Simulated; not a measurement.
# Na2H2Pt (model structure): convergence and level of theory in optics, part 2 of 2

Settings are changed, step by step, from a base run on Na2H2Pt (model structure). The cell was made here by substitution or stacking, whether or not such a phase is known.

DFT, PBE, plane-wave PAW, default files, scalar-relativistic, independent-particle optical response without local fields.

So far. Step 6 (Uniaxial strain, x +2.0 %): The strongest peak goes from 9.19 to 9.14 eV, at about the same cost.

## (7) Biaxial strain, x +2.0 %, y +2.0 %

Deforming the cell changes overlaps and with them gaps and oscillator strengths.

File input.yaml:

```yaml
crystal:
  lattice:
    - [3.740441283, 0.0, 0.0]
    - [3.740441283, 3.5791035697, 0.0]
    - [0.0, 0.0, 18.36]
  atoms:
    - { symbol: Pt, position: [0.0, 0.0, 0.5] }
    - { symbol: Na, position: [0.0, 0.5, 0.418448642] }
    - { symbol: Na, position: [0.0, 0.5, 0.581551358] }
    - { symbol: H, position: [0.0, 0.0, 0.4085562307] }
    - { symbol: H, position: [0.0, 0.0, 0.5914437693] }
kpoints:
  mp_grid: { grid: [13, 13, 1] }
scf:
  occupations: { method: fermi_dirac, width: 0.05 }
hamiltonian:
  xc: pbe
  pseudopotentials: { kind: paw }
output:
  optics:
    e_range: [0, 12]
    de: 0.05
    sigma: 0.15
    drude_damping: 0.05
    nscf_kmesh: { grid: [18, 18, 1] }
    bands: { spectra_wanted_up_to: 12 }
```

The run is started by

```bash
$ dft run input.yaml --threads 4 --pin off --max-ram 8192MiB --backend cpu --events-out ev --progress --plain --runs-dir out
```

Numbers of over 12 decimals in the logs are rounded to 6 here.

Output:

```text
[...]
Crystal: 5 atoms, lattice volume = 245.793 Å³
Basis set: ecut = 420 eV, 4799 PW (Γ)
Bands: 24, of which v1, the nominal top of the filled ones, is band 19 counted from 1 (18 counted from 0)
[...]
k-points: 49 of 169
[...]
SCF 1 converged in 10 iterations: F = -15528.860478 eV  dr2 = 7.60e-13
[...]
SCF converged after 10 iterations
Free energy (F): -15528.860478 eV
[...]
Fermi energy:    0.683755 eV
[...]
(head of the table of spectra)
# intraband_term = drude
# n_periodic_directions = 2
[...]
# eps1_interband_at_0_completed(xx yy zz) = 6.744307 29.062176 2.216743
# k_sum = mesh_cells
# eps2_relative_error = 0.0003
# drude_weight_relative_error = 0.0026
# eps1_interband_at_0_relative_error = 0.0075
# f_sum_interband_n_eff(xx yy zz) = 13.224316 13.207425 14.918493
# f_sum_interband_n_eff_momentum_only(xx yy zz) = 9.223840 9.234721 10.299431
# fermi_ev = 0.643963
# fermi_mp_grid = 18 18 1
# fermi_mp_shift = 0 0 0
# occupation_method = fermi_dirac
# smearing_width_ev = 5e-2
# drude_damping_ev = 5e-2
[...]
# drude_plasma_energy_ev(xx yy zz) = 1.630783 1.623079 0.000000
# f_sum_intraband_n_eff(xx yy zz) = 0.474076 0.469607 0.000000
# f_sum_n_eff(xx yy zz) = 13.698392 13.677032 14.918493 of n_electrons = 38.000000
```

Run time: 52 s. Hardware: 4 threads of Intel Xeon Platinum 8488C (Sapphire Rapids), shared host; peak memory 2.6 GiB; 3.4 min of CPU time.

Numbers from this step:

- strongest absorbance peak: 1.779 eV
- peak absorbance: 7.479 %
- bands summed: 70
- spectra valid up to: 18.20 eV
- program's estimate of the k-sum error in Im epsilon: 0.03 %
- electrons in the f-sum: 13.70

The atoms keep their fractional positions in the strained cell; they aren't relaxed.

The absorbance of the free sheet, E ∥ x has structure finer than the step of the table below, so its rows give means over 0.5 eV, whole bins alone (the curve runs from 0.3 to 12 eV). Peaks (eV: height): base run 1.75: 7.54, 2.50: 3.64, 6.10: 5.56, 7.90: 6.98, 9.20: 7.83, 10.00: 6.64, 10.55: 6.55; biaxial strain, x +2.0 %, y +2.0 % 1.80: 7.44, 2.55: 4.01, 5.95: 5.62, 7.75: 7.08, 9.10: 6.62, 9.75: 6.34, 10.35: 6.23.

The runs together, line E ∥ x. The absorbance of the free sheet, E ∥ x by photon energy; means over each step:

```tsv
photon energy (eV)	base run (%)	biaxial strain, x +2.0 %, y +2.0 % (%)
1.0	4.99	4.74
1.5	5.56	5.23
2.0	4.85	5.06
2.5	3.32	3.61
3.0	2.49	2.46
3.5	1.95	1.80
4.0	1.61	1.56
4.5	1.55	1.53
5.0	1.61	1.64
5.5	1.54	1.66
6.0	4.03	4.65
6.5	3.87	3.62
7.0	3.19	3.03
7.5	4.34	5.29
8.0	6.44	5.68
8.5	3.61	3.88
9.0	5.97	5.82
9.5	5.33	5.29
10.0	6.17	5.68
10.5	6.18	5.44
11.0	5.01	4.45
11.5	4.35	3.97
```

The strongest peak, at 9.19 eV before, now lies at 1.78 eV (another peak of like height takes the lead), at about the same cost.

## (8) Functional PBEsol

The cell stays as it is, so only the potential changes with the functional.

This step: DFT, PBEsol, plane-wave PAW, default files, scalar-relativistic, independent-particle optical response without local fields.

Edit input.yaml of step 7 so:

```diff
@@ -2,4 +2,4 @@
   lattice:
-    - [3.740441283, 0.0, 0.0]
-    - [3.740441283, 3.5791035697, 0.0]
+    - [3.6670992971, 0.0, 0.0]
+    - [3.6670992971, 3.5089250683, 0.0]
     - [0.0, 0.0, 18.36]
@@ -12,3 +12,3 @@
 kpoints:
-  mp_grid: { grid: [13, 13, 1] }
+  mp_grid: { grid: [14, 14, 1] }
 scf:
@@ -16,3 +16,3 @@
 hamiltonian:
-  xc: pbe
+  xc: pbesol
   pseudopotentials: { kind: paw }
@@ -24,3 +24,3 @@
     drude_damping: 0.05
-    nscf_kmesh: { grid: [18, 18, 1] }
+    nscf_kmesh: { grid: [20, 20, 1] }
     bands: { spectra_wanted_up_to: 12 }
```

Output:

```text
[...]
Crystal: 5 atoms, lattice volume = 236.249 Å³
Basis set: ecut = 420 eV, 4631 PW (Γ)
Bands: 24, of which v1, the nominal top of the filled ones, is band 19 counted from 1 (18 counted from 0)
[...]
k-points: 64 of 196
[...]
SCF 1 converged in 9 iterations: F = -15367.927287 eV  dr2 = 5.62e-12
[...]
SCF converged after 9 iterations
Free energy (F): -15367.927287 eV
[...]
Fermi energy:    0.752146 eV
[...]
(head of the table of spectra)
# intraband_term = drude
# n_periodic_directions = 2
[...]
# eps1_interband_at_0_completed(xx yy zz) = 7.243108 31.637878 2.252899
# k_sum = mesh_cells
# eps2_relative_error = 0.0003
# drude_weight_relative_error = 0.0033
# eps1_interband_at_0_relative_error = 0.0046
# f_sum_interband_n_eff(xx yy zz) = 13.266530 13.110029 14.927741
# f_sum_interband_n_eff_momentum_only(xx yy zz) = 9.259601 9.192099 10.340140
# fermi_ev = 0.785224
# fermi_mp_grid = 20 20 1
# fermi_mp_shift = 0 0 0
# occupation_method = fermi_dirac
# smearing_width_ev = 5e-2
# drude_damping_ev = 5e-2
[...]
# drude_plasma_energy_ev(xx yy zz) = 1.805988 1.994506 0.000000
# f_sum_intraband_n_eff(xx yy zz) = 0.558836 0.681594 0.000000
# f_sum_n_eff(xx yy zz) = 13.825366 13.791622 14.927741 of n_electrons = 38.000000
```

It took 61 s on 4 threads; peak memory 3 GiB; 4 min of CPU time.

This step gave:

```
strongest absorbance peak : 9.229 eV
peak absorbance           : 7.933 %
bands summed              : 68
spectra valid up to       : 17.80 eV
electrons in the f-sum    : 13.83
```

The absorbance of the free sheet, E ∥ x has structure finer than the step of the table below, so its rows give means over 0.5 eV, whole bins alone (the curve runs from 0.3 to 12 eV). Peaks (eV: height): base run 1.75: 7.54, 2.50: 3.64, 6.10: 5.56, 7.90: 6.98, 9.20: 7.83, 10.00: 6.64, 10.55: 6.55; functional PBEsol 1.70: 7.55, 6.15: 5.75, 7.85: 7.03, 9.25: 7.88, 10.00: 6.77, 10.55: 6.68.

The runs together, line E ∥ x. Table of absorbance of the free sheet, E ∥ x by photon energy; means over each step:

```tsv
photon energy (eV)	base run (%)	functional PBEsol (%)
1.0	4.99	5.06
1.5	5.56	5.78
2.0	4.85	4.60
2.5	3.32	3.32
3.0	2.49	2.38
3.5	1.95	1.85
4.0	1.61	1.57
4.5	1.55	1.48
5.0	1.61	1.57
5.5	1.54	1.61
6.0	4.03	3.82
6.5	3.87	4.26
7.0	3.19	3.43
7.5	4.34	4.51
8.0	6.44	6.41
8.5	3.61	3.85
9.0	5.97	5.85
9.5	5.33	5.53
10.0	6.17	6.24
10.5	6.18	6.25
11.0	5.01	4.80
11.5	4.35	4.31
```

The strongest peak goes from 9.19 to 9.23 eV, at about the same cost.

## (9) Summary of results

```
strongest absorbance peak : 9.19 eV
peak absorbance           : 7.84 %
```

In the base run the highest peak of the absorbance, the carriers’ rise at the lowest energies apart, is 7.8 % of normally incident light, at 9.19 eV (E ∥ x, up to 12 eV). The carriers' damping of 0.05 eV is typed, not computed; it shapes the response at the lowest energies. Spin-orbit coupling is left out although heavy atoms are present. In the base run the cell is 18.4 Å high, and the in-plane polarisability is (ε − 1) times that height over 4π; a run in another cell uses its own height. The Fermi-Dirac width of 0.05 eV acts as an electron temperature of 580 K in the carriers' term.

[Logs are printed without paths, hosts, clocks, repeated set-up lines and the standing remarks that a program may print on its own settings, such as how far it seeks lower states.]

[Hosts, paths, dates, database ids (printed as entryN), source tags and the programs' standing remarks are cut or masked in the printed files.]
